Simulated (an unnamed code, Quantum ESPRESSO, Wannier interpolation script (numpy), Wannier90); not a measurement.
# TiPd: spin Hall conductivity from Wannier functions, part 2 of 2

Wanted: a Wannier model of TiPd with spin–orbit coupling and its spin Hall conductivity.

Quantum ESPRESSO and Wannier90; PBE, plane waves, spinors with spin–orbit coupling; Wannier interpolation.

So far. Step 2 (Self-consistent run): The run, held to time reversal, converged; its Fermi energy lies at 17.02 eV on this program's zero.

In doubt: a PseudoDojo file used here is known to give poor structures and forces, which bears on pressures, cells, forces and phonons.

### Step 7. Sums over the zone

Level of this step: Wannier interpolation of PBE plane-wave DFT on spinors with spin-orbit coupling, PseudoDojo norm-conserving fully relativistic potentials; rigid bands, intrinsic parts (Wannier interpolation script (numpy)).

The spin Berry curvature peaks sharply where spin–orbit coupling splits states near the Fermi energy, so the sum is repeated on finer meshes, and a temperature smooths the occupation step.

A script takes Wannier90's subspace and gauge as they are, with no iterations of its own, and reads the exact spin matrices. Pairs of states closer than 0.02 eV are damped in the spin and orbital sums (the key broadening serves the optics alone). Meshes are rounded to multiples of the Wannier mesh, and the results are averaged over the point group, which imposes its zeros and equalities. 

Contents of berry.in:

```
seed = w
model = wannier90
reduce_mesh = true
fermi_energy = 17.02413
temperature = 300
threads = 2
electrons = 14
meshes = 24 24 24  52 52 52  80 80 80
outer_window = 9.48 57.91
frozen_window = 9.48 20.02
broadening = 0.1
```

Run with:

```bash
$ python berry.py berry.in
```

The log of the run:

```text
Wannier interpolation of Berry-phase quantities

 bands 74, functions 36, k-points 64 (4 4 4), neighbours 6
 states in the outer window: 66 to 72; frozen: 20 to 24
 subspace: Omega_I = 26.6566 A^2 [...]; least singular value of the projections 1.53e-01; [...]; share on the trial orbitals 0.9929
 total spread 32.2179 A^2
   n      centre (A)                     spread (A^2)
   1    2.3301    1.5900    1.5900     1.0257
   2    1.5903    0.8499    1.5901     1.0257
   3    1.5900    1.5901    0.8499     1.0257
   4    1.5900    1.5899    0.8499     1.0257
   5    0.8499    1.5900    1.5900     1.0257
   6    0.8499    1.5897    1.5900     1.0257
[...]
sums are averaged over 96 operations of the point group (48 with time reversal)
 Fermi level of the model for 14 electrons at 300 K: 16.9899 eV (-34 meV from the typed one)
 model ready after 6 s

 anomalous Hall conductivity at the Fermi level (S/cm)
   mesh            T = 0: yz          zx          xy    |  T: yz          zx          xy       seconds   points summed
   24   24   24          0.0         0.0         0.0  |         0.0         0.0         0.0      18.5     13824
   52   52   52          0.0         0.0         0.0  |         0.0         0.0         0.0       7.3      5376
   80   80   80          0.0         0.0         0.0  |         0.0         0.0         0.0      24.3     18304
 mesh 24 24 24: spin Hall z:xy x:yz y:zx     -45.8     -45.8     -45.8; orbital    4235.7    4235.7    4235.7; Nernst   0.000   0.000   0.000
 mesh 52 52 52: spin Hall z:xy x:yz y:zx     -70.1     -70.1     -70.1; orbital    4221.7    4221.7    4221.7; Nernst   0.000   0.000   0.000
 mesh 80 80 80: spin Hall z:xy x:yz y:zx     -68.5     -68.5     -68.5; orbital    4225.3    4225.3    4225.3; Nernst   0.000   0.000   0.000
 largest part removed by the averaging on the shifted mesh 24 24 24 (noise of model and mesh): ahc 10, shc 44, ohc 285

 at the Fermi level, T = 300 K: states below 14.000, density of states 3.159 /eV a cell
[...]
plasma energies xx yy zz (eV):    5.850    5.850    5.850
[...]
spin Hall conductivity ((hbar/e) S/cm); rows current, columns field
   x         0.0        0.0        0.0
             0.0        0.0      -68.5
             0.0       68.5        0.0
   y         0.0        0.0       68.5
             0.0        0.0        0.0
           -68.5        0.0        0.0
   z         0.0      -68.5        0.0
            68.5        0.0        0.0
             0.0        0.0        0.0
 orbital (atom-centred) Hall conductivity ((hbar/e) S/cm); rows current, columns field
   x         0.0        0.0        0.0
             0.0        0.0     4225.3
             0.0    -4225.3        0.0
   y         0.0        0.0    -4225.3
             0.0        0.0        0.0
          4225.3        0.0        0.0
   z         0.0     4225.3        0.0
         -4225.3        0.0        0.0
             0.0        0.0        0.0
[...]
done after 56 s
```

It took 56 s on 2 threads of Arm Neoverse V1, shared host; peak memory 0.36 GiB; 1.8 min of CPU time.

The model could not be held against a path, so its sums are not taken as properties.

Read from the output:

* least singular value of the projections: 0.1535

### Step 8. Spin Hall conductivity by postw90

postw90 gives one component by its own formula, as a check of size and sign.

Contents of w.win:

```
(the same file with)
berry = true
berry_task = shc
shc_method = qiao
berry_kmesh = 12 12 12
shc_alpha = 1
shc_beta = 2
shc_gamma = 3
kubo_adpt_smr = false
kubo_smr_fixed_en_width = 0.02
fermi_energy_min = 16.0241
fermi_energy_max = 18.0241
fermi_energy_step = 0.1
```

Run with:

```bash
$ OMP_NUM_THREADS=1 mpirun -n 2 postw90.x w > shc.out
```

The log of the run:

```text
[excerpt: banners, tables of k-points and intermediate centres left out]
                                    SYSTEM
                                    ------
                              Lattice Vectors (Ang)
                    a_1     3.180000   0.000000   0.000000
                    a_2     0.000000   3.180000   0.000000
                    a_3     0.000000   0.000000   3.180000
                   Unit Cell Volume:      32.15743  (Ang^3)
                        Reciprocal-Space Vectors (Ang^-1)
                    b_1     1.975844   0.000000   0.000000
                    b_2     0.000000   1.975844   0.000000
                    b_3     0.000000   0.000000   1.975844
 *----------------------------------------------------------------------------*
 |   Site       Fractional Coordinate          Cartesian Coordinate (Ang)     |
 +----------------------------------------------------------------------------+
 | ti   1   0.50000   0.50000   0.50000   |    1.59000   1.59000   1.59000    |
 | pd   1   0.00000   0.00000   0.00000   |    0.00000   0.00000   0.00000    |
 *----------------------------------------------------------------------------*
 *-------------------------------- POSTW90 -----------------------------------*
 |  Number of Wannier Functions               :                36             |
 |  Number of electrons per state             :                 1             |
 |  Scissor shift applied to conduction bands :             0.000             |
 |  Number of valence bands                   :       not defined             |
 |  Fermi energy     :      21 steps from   16.024 to   18.024 eV             |
 |  Output verbosity (1=low, 5=high)          :                 1             |
 |  Timing Level (1=low, 5=high)              :                 1             |
[... cut ...]
 +----------------------------------------------------------------------------+
 | Completeness relation is fully satisfied [Eq. (B1), PRB 56, 12847 (1997)]  |
 +----------------------------------------------------------------------------+
 |                  b_k Vectors (Ang^-1) and Weights (Ang^2)                  |
 |                  ----------------------------------------                  |
 |            No.         b_k(x)      b_k(y)      b_k(z)        w_b           |
 |            ---        --------------------------------     --------        |
 +----------------------------------------------------------------------------+
 |                           b_k Directions (Ang^-1)                          |
 |                           -----------------------                          |
 |            No.           x           y           z                         |
 |            ---        --------------------------------                     |
 +----------------------------------------------------------------------------+
 Reading restart information from file w.chk :
 written on   at 20:22:46 ... done
 Reading overlaps from w.mmn in get_AA_R
 Reading spin matrices from w.spn in get_SS_R : Created
 Reading spin matrices from w.spn in get_SHC_R : Created
 Reading overlaps from w.mmn in get_SHC_R
 Properties calculated in module  b e r r y
   * Spin Hall Conductivity
     Qiao's SHC (Phys.Rev.B 98.214402)
     Fermi energy scan
 Calculation started
   k-points       wall      diff
 Interpolation grid: 12 12 12
 Using fixed smearing
       fixed smearing width    0.020 eV
 Output data files related to Spin Hall conductivity:
   * w-shc-fermiscan.dat
 All done: postw90 exiting
```

T = 0 K, mesh [12, 12, 12]. Spin Hall conductivity, z:xy against shift of the Fermi energy, zero at the Fermi energy typed for the model:

```
shift of the Fermi energy (eV)  spin Hall conductivity, z:xy ((hbar/e) S/cm)
                        -1.000                                          1191
                        -0.900                                          1000
                        -0.800                                           239
                        -0.700                                           282
                        -0.600                                          52.5
                        -0.500                                           119
                        -0.400                                           192
                        -0.300                                           148
                        -0.200                                          74.8
                        -0.100                                          33.2
                         0.000                                           327
                         0.100                                         -68.2
                         0.200                                            83
                         0.300                                          93.5
                         0.400                                           233
                         0.500                                          1951
                         0.600                                          86.7
                         0.700                                          -7.9
                         0.800                                          -273
                         0.900                                         -46.9
                         1.000                                           224
```

The scan is centred on the Fermi energy typed for the model. At zero temperature and on this coarse mesh it is a rough check.

### Step 9. What came out

```json
{"Hall conductivities": "none obtained"}
```

In words: No Hall value is taken from this chain: the model could not be checked on a path, as told above.

[Logs and program files are shortened in this print: banners, set-up blocks, solver, clock and traceback lines can be left out without a mark of their own.]

[Logs are printed without paths, hosts, clocks, repeated set-up lines and the standing remarks that a program may print on its own settings, such as how far it seeks lower states.]

[Hosts, paths, dates, database ids (printed as entryN), source tags and the programs' standing remarks are cut or masked in the printed files.]

[Where a cell is said to come from a database of computed structures, the database is the Materials Project.]

[Lattice constants of own cells that a recipe calls measured were typed without a cited source.]

[This study's Quantum ESPRESSO runs used version 7.5.]
